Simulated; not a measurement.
## Optical response of a layer of VO2 (model structure)

A sheet has no bulk dielectric constant, so the results for VO2 (model structure) are given per area. The structure is a model built here, which may or may not match a known phase.

Program: an electronic-structure code. Level of theory: DFT, PBE+U, plane-wave PAW, default files, scalar-relativistic, independent-particle optical response without local fields. Results are calculated unless marked as measured.

This is a report of a sequence of runs, with most program output left out.

## Step 1: Starting point

The cell holds 3 atoms: 1 V and 2 O. Cell: a = 2.637 Å, b = 2.637 Å, c = 28.382 Å, α = 90.0°, β = 90.0°, γ = 120.0°. All S replaced by O in a single layer of VS2. Vacuum lies along c. The height across the vacuum is the one that the program set for its solve, not the one typed.

## Step 2: Relaxation

The structure was built or cut out here, so it is relaxed before any spectrum is computed.

This step: DFT, PBE+U, plane-wave PAW, default files, scalar-relativistic, relaxation.

Contents of input.yaml:

```yaml
crystal:
  lattice:
    - [2.63734981, 0.0, 0.0]
    - [-1.3186749, 2.28401193, 0.0]
    - [0.0, 0.0, 18.84047793]
  atoms:
    - { symbol: V, position: [0.33333333, 0.66666667, 0.5], spin: 2.0 }
    - { symbol: O, position: [0.0, 0.0, 0.56080425] }
    - { symbol: O, position: [0.66666667, 0.33333333, 0.43919575] }
  periodic: [true, true, false]
magnetization:
  spin_polarized: true
kpoints:
  mp_grid: { grid: [12, 12, 1] }
scf:
  occupations: { method: fermi_dirac, width: 0.05 }
hamiltonian:
  xc: pbe
  pseudopotentials: { kind: paw }
  hubbard: [{ species: V, l: d, u_eff: 3.25 }]
output:
  forces: true
  stress: true
relax:
  f_tol: 0.02
  max_steps: 50
  cell: {}
```

The run is started by

```bash
dft run input.yaml --threads 4 --pin off --max-ram 8192MiB --backend cpu --events-out ev --progress --plain --runs-dir out
```

It took 2.3 min on 4 threads of AMD EPYC 7R13 (Zen 3), shared host; peak memory 1.5 GiB.

With the open boundary the program solves in a cell lengthened to 28.4 Å along the normal; volumes below are of that cell.

Step by step:

| step | energy less that of the first step (eV) | largest force component (eV/Å) | volume (Å³) |
| --- | --- | --- | --- |
| 1 | 0.0000 | 0.7080 | 170.97 |
| 2 | -0.6194 | 0.1602 | 188.04 |
| 3 | -0.7792 | 0.0776 | 201.59 |
| 4 | -0.7843 | 0.0475 | 204.82 |
| 5 | -0.7842 | 0.0323 | 205.40 |
| 6 | -0.7842 | 0.0000 | 205.47 |
| 7* | -1.0503 | 0.1670 | 205.47 |
| 8 | -1.0991 | 0.1891 | 216.75 |
| 9 | -1.1009 | 0.0061 | 216.87 |
| 10* | -1.1135 | 0.0067 | 216.87 |
| 11 | -1.1134 | 0.0002 | 217.13 |
| 12* | -1.1135 | 0.0002 | 217.13 |
| 13 | -1.1737 | 0.6065 | 217.13 |
| 14 | -1.2149 | 0.4899 | 216.29 |
| 15 | -1.2605 | 0.1622 | 215.17 |
| 16 | -1.2636 | 0.0950 | 216.65 |
| 17 | -1.2648 | 0.0510 | 215.79 |
| 18 | -1.2650 | 0.0016 | 215.93 |
| 19* | -1.2661 | 0.0018 | 215.93 |
| 20 | -1.2661 | 0.0008 | 216.05 |
| 21* | -1.2661 | 0.0008 | 216.05 |
| 21* | -1.2661 | 0.0008 | 216.05 |

Relaxation steps marked * repeat the geometry before them on a plane-wave basis chosen anew for their cell, so energy and pressure can jump there.

| cell as run | before | after | change |
| --- | --- | --- | --- |
| a (Å) | 2.637 | 2.921 | +10.8 % |
| b (Å) | 2.637 | 3.059 | +16.0 % |
| γ (°) | 120.00 | 121.57 | +1.3 % |

The atoms that moved most (Å, along periodic axes as changes of fractional coordinates times the final cell, across vacuum about the mean position):

| atom | dx | dy | dz | length |
| --- | --- | --- | --- | --- |
| O3 | 0.040 | 0.023 | 0.194 | 0.199 |
| O2 | -0.040 | -0.023 | -0.194 | 0.199 |

Final coordinates:

```xyz
3
Lattice="2.9199 -0.0801 0.0000 -1.5294 2.6489 0.0000 0.0000 0.0000 28.3823" Properties=species:S:1:pos:R:3
V    -0.0463    1.7392    9.4202
O    -0.0398   -0.0230   10.3719
O     1.4766    0.8525    8.4686
```

The relaxation ends with a largest force component of 7.8e-4 eV/Å.

## Step 3: Ground state and bands

The self-consistent density comes first; it also tells whether there is a gap, which decides the occupations and the need for a Drude term.

This step: DFT, PBE+U, plane-wave PAW, default files, scalar-relativistic, ground state.

The cell differs from the one that the last finished run ended in (c 28.382 → 16.900 Å).

Contents of input.yaml:

```yaml
crystal:
  lattice:
    - [2.9199336667, -0.080128057, 0.0]
    - [-1.5293597606, 2.6489288151, 0.0]
    - [0.0, 0.0, 16.9]
  atoms:
    - { symbol: V, position: [0.3333333333, 0.6666666667, 0.5], spin: 2.0 }
    - { symbol: O, position: [-0.0184617946, -0.0092308973, 0.5563126801] }
    - { symbol: O, position: [0.6851284613, 0.3425642306, 0.4436873199] }
magnetization:
  spin_polarized: true
kpoints:
  mp_grid: { grid: [11, 11, 1] }
  band_path:
    path:
      - [0.0, 0.0, 0.0]
      - [0.34441125, -0.6888225, 0.0]
      - [0.65558875, -0.3111775, 0.0]
      - [0.5, 0.0, 0.0]
      - [0.0, 0.0, 0.0]
    npoints: 15
scf:
  occupations: { method: fermi_dirac, width: 0.05 }
  n_extra_bands: 8
hamiltonian:
  xc: pbe
  pseudopotentials: { kind: paw }
  hubbard: [{ species: V, l: d, u_eff: 3.25 }]
output:
  forces: true
  stress: true
  populations: true
  write_bands: true
```

Elapsed: 18 s, on 4 threads; peak memory 1 GiB; 64 s of CPU time.

Numbers from this step:

| Property | Result |
| --- | --- |
| free energy | -4046.1130 eV |
| Fermi energy | -2.960 eV |
| gap by band count | 1.155 eV |
| magnetization | 1.0000 μB |
| absolute magnetization | 1.210 μB |
| site moments | 0.8327, -0.04625, -0.04625 μB |
| electrons | 25 |
| symmetry operations | 4 |
| gap on the path | 1.319 eV |

There is a gap, 1.32 eV on the path, so no carriers' term is needed.

Both spins together. The electronic bands at the labelled points (eV, zero at the Fermi level; v1 is the highest filled band, c1 the lowest empty one):

| point | v4 | v3 | v2 | v1 | c1 | c2 | c3 | c4 |
| --- | --- | --- | --- | --- | --- | --- | --- | --- |
| Γ | -1.64 | -1.60 | -1.54 | -1.49 | 0.52 | 1.29 | 1.71 | 1.94 |
| 0.47 of the way | -2.73 | -1.40 | -1.32 | -0.92 | 1.35 | 1.39 | 2.00 | 2.13 |
| X | -2.73 | -2.65 | -2.65 | -1.40 | 1.37 | 1.64 | 2.00 | 2.37 |
| 0.47 of the way | -2.70 | -2.10 | -2.04 | -1.59 | 1.00 | 1.46 | 1.73 | 2.31 |
| A1 | -2.73 | -2.65 | -2.65 | -1.40 | 1.37 | 1.64 | 2.00 | 2.37 |
| 0.53 of the way | -3.07 | -2.28 | -2.27 | -1.12 | 1.39 | 1.43 | 2.10 | 2.20 |
| Y | -3.10 | -2.16 | -2.13 | -1.15 | 1.29 | 1.42 | 2.14 | 2.16 |
| 0.53 of the way | -2.64 | -1.59 | -1.46 | -0.86 | 1.39 | 1.77 | 2.11 | 2.32 |
| Γ | -1.64 | -1.60 | -1.54 | -1.49 | 0.52 | 1.29 | 1.71 | 1.94 |

## Step 4: Spectrum

With the density converged, the vertical transitions are summed over the zone.

This step: DFT, PBE+U, plane-wave PAW, default files, scalar-relativistic, independent-particle optical response without local fields.

input.yaml, the sections that differ from step 3:

```yaml
kpoints:
  mp_grid: { grid: [11, 11, 1] }
scf:
  occupations: { method: gaussian, width: 0.02 }
output:
  optics:
    e_range: [0, 10]
    de: 0.05
    sigma: 0.05
    nscf_kmesh: { grid: [20, 20, 1] }
    bands: { spectra_wanted_up_to: 10 }
# crystal, magnetization, hamiltonian: as in step 3
```

Run time: 85 s. Hardware: 4 threads; peak memory 1.8 GiB.

Read-outs, printed or worked out from the files:

- site moments: 0.8327, -0.04624, -0.04624 μB
- static polarisability along x: 2.867 Å
- onset (0.5 % absorbance, or the direct gap if higher): 1.572 eV
- strongest absorbance peak: 6.214 eV
- peak absorbance: 16.31 %
- least direct gap on the mesh: 1.572 eV
- bands summed: 24
- spectra valid up to: 12.31 eV
- program's estimate of the k-sum error in Im epsilon: 0.07 %
- electrons in the f-sum: 8.724

The absorbance of the free sheet has structure finer than the step of the table below, so its rows give means over 0.5 eV, whole bins alone (the curve runs from 0 to 9.4 eV). Peaks (eV: height): E ∥ x 2.30: 4.58, 3.80: 7.23, 4.35: 10.4, 4.90: 14.8, 5.60: 14.3, 6.20: 16.2, 6.95: 13.8; E ∥ y 2.50: 3.37, 3.85: 5.27, 4.85: 14.8, 5.35: 14.0, 6.25: 14.4, 6.75: 11.9.

The absorbance of the free sheet by photon energy; means over each step:

| photon energy (eV) | E ∥ x (%) | E ∥ y (%) |
| --- | --- | --- |
| 1.0 | 0 | 0 |
| 1.5 | 0.836 | 0.346 |
| 2.0 | 1.38 | 0.759 |
| 2.5 | 3.34 | 2.51 |
| 3.0 | 2.22 | 1.70 |
| 3.5 | 4.71 | 3.23 |
| 4.0 | 6.25 | 4.37 |
| 4.5 | 7.98 | 6.12 |
| 5.0 | 10.9 | 10.9 |
| 5.5 | 12.4 | 12.1 |
| 6.0 | 12.9 | 12.2 |
| 6.5 | 12.3 | 11.6 |
| 7.0 | 11.6 | 10.5 |
| 7.5 | 7.77 | 8.17 |
| 8.0 | 5.17 | 5.85 |
| 8.5 | 3.77 | 4.18 |
| 9.0 | 4.54 | 4.61 |

The Im polarisability per area has structure finer than the step of the table below, so its rows give means over 0.5 eV, whole bins alone (the curve runs from 0 to 9.4 eV). Peaks (eV: height): E ∥ x 2.30: 3.28, 3.80: 3.23, 4.35: 4.20, 4.90: 5.61, 5.60: 4.72, 6.20: 4.96, 6.95: 3.66; E ∥ y 2.50: 2.19, 3.85: 2.27, 4.85: 5.66, 5.35: 4.83, 6.25: 4.26.

Im polarisability per area against photon energy; means over each step:

| photon energy (eV) | E ∥ x (Å) | E ∥ y (Å) |
| --- | --- | --- |
| 1.0 | 0 | 0 |
| 1.5 | 0.814 | 0.333 |
| 2.0 | 1.09 | 0.587 |
| 2.5 | 2.22 | 1.64 |
| 3.0 | 1.18 | 0.903 |
| 3.5 | 2.21 | 1.49 |
| 4.0 | 2.63 | 1.80 |
| 4.5 | 3.07 | 2.28 |
| 5.0 | 3.90 | 3.92 |
| 5.5 | 4.07 | 3.98 |
| 6.0 | 3.90 | 3.66 |
| 6.5 | 3.43 | 3.21 |
| 7.0 | 2.98 | 2.66 |
| 7.5 | 1.78 | 1.88 |
| 8.0 | 1.08 | 1.22 |
| 8.5 | 0.724 | 0.807 |
| 9.0 | 0.831 | 0.844 |

Re polarisability per area against photon energy:

| photon energy (eV) | E ∥ x (Å) | E ∥ y (Å) |
| --- | --- | --- |
| 0.00 | 2.87 | 2.38 |
| 0.25 | 2.88 | 2.39 |
| 0.50 | 2.93 | 2.42 |
| 0.75 | 3.02 | 2.48 |
| 1.00 | 3.17 | 2.57 |
| 1.25 | 3.46 | 2.73 |
| 1.50 | 4.59 | 3.26 |
| 1.75 | 2.86 | 2.65 |
| 2.00 | 3.31 | 3.10 |
| 2.25 | 4.50 | 3.81 |
| 2.50 | 2.23 | 2.21 |
| 2.75 | 2.26 | 2.16 |
| 3.00 | 3.09 | 2.59 |
| 3.25 | 3.30 | 2.93 |
| 3.50 | 3.87 | 2.78 |
| 3.75 | 2.99 | 2.94 |
| 4.00 | 2.39 | 2.45 |
| 4.25 | 3.07 | 3.04 |
| 4.50 | 1.35 | 2.65 |
| 4.75 | 3.68 | 4.74 |
| 5.00 | 0.728 | 1.05 |
| 5.25 | 2.07 | 2.71 |
| 5.50 | 1.12 | 0.568 |
| 5.75 | 0.115 | 0.472 |
| 6.00 | 0.611 | 0.522 |
| 6.25 | -0.874 | -0.348 |
| 6.50 | -1.12 | -1.00 |
| 6.75 | -0.744 | -0.888 |
| 7.00 | -2.38 | -1.44 |
| 7.25 | -1.79 | -1.37 |
| 7.50 | -1.80 | -1.32 |
| 7.75 | -1.97 | -1.56 |
| 8.00 | -1.34 | -1.24 |
| 8.25 | -1.43 | -1.33 |
| 8.50 | -1.11 | -0.988 |
| 8.75 | -0.922 | -0.952 |
| 9.00 | -0.957 | -0.915 |
| 9.25 | -1.16 | -1.06 |

## Step 5: Summary of results

```json
{"gap on the path": "1.32 eV", "static polarisability along x": "2.87 Å", "onset (0.5 % absorbance, or the direct gap if higher)": "1.57 eV", "strongest absorbance peak": "6.21 eV", "peak absorbance": "16.3 %"}
```

**Reading.** At this level (PBE+U, independent particles) the VO2 sheet has a static in-plane polarisability of 2.87 Å and absorbs 4.3 % of green light at normal incidence (E ∥ x). Lines 0.05 eV wide carry a tail of absorption under the direct gap, past the threshold already at 1.52 eV. In the base run the highest peak of the absorbance is 16.3 % of normally incident light, at 6.21 eV (E ∥ x, up to 9 eV). Excitons and phonon-assisted transitions are missing, and so are local fields. In the base run ε includes the program's bounded estimate of what the bands above those summed add. The magnetic state comes from one start and need not be the lowest. In the base run the cell is 16.9 Å high, and the in-plane polarisability is (ε − 1) times that height over 4π; a run in another cell uses its own height.

[Logs are printed without paths, hosts, clocks, repeated set-up lines and the standing remarks that a program may print on its own settings, such as how far it seeks lower states.]

[Hosts, paths, dates, database ids (printed as entryN), source tags and the programs' standing remarks are cut or masked in the printed files.]
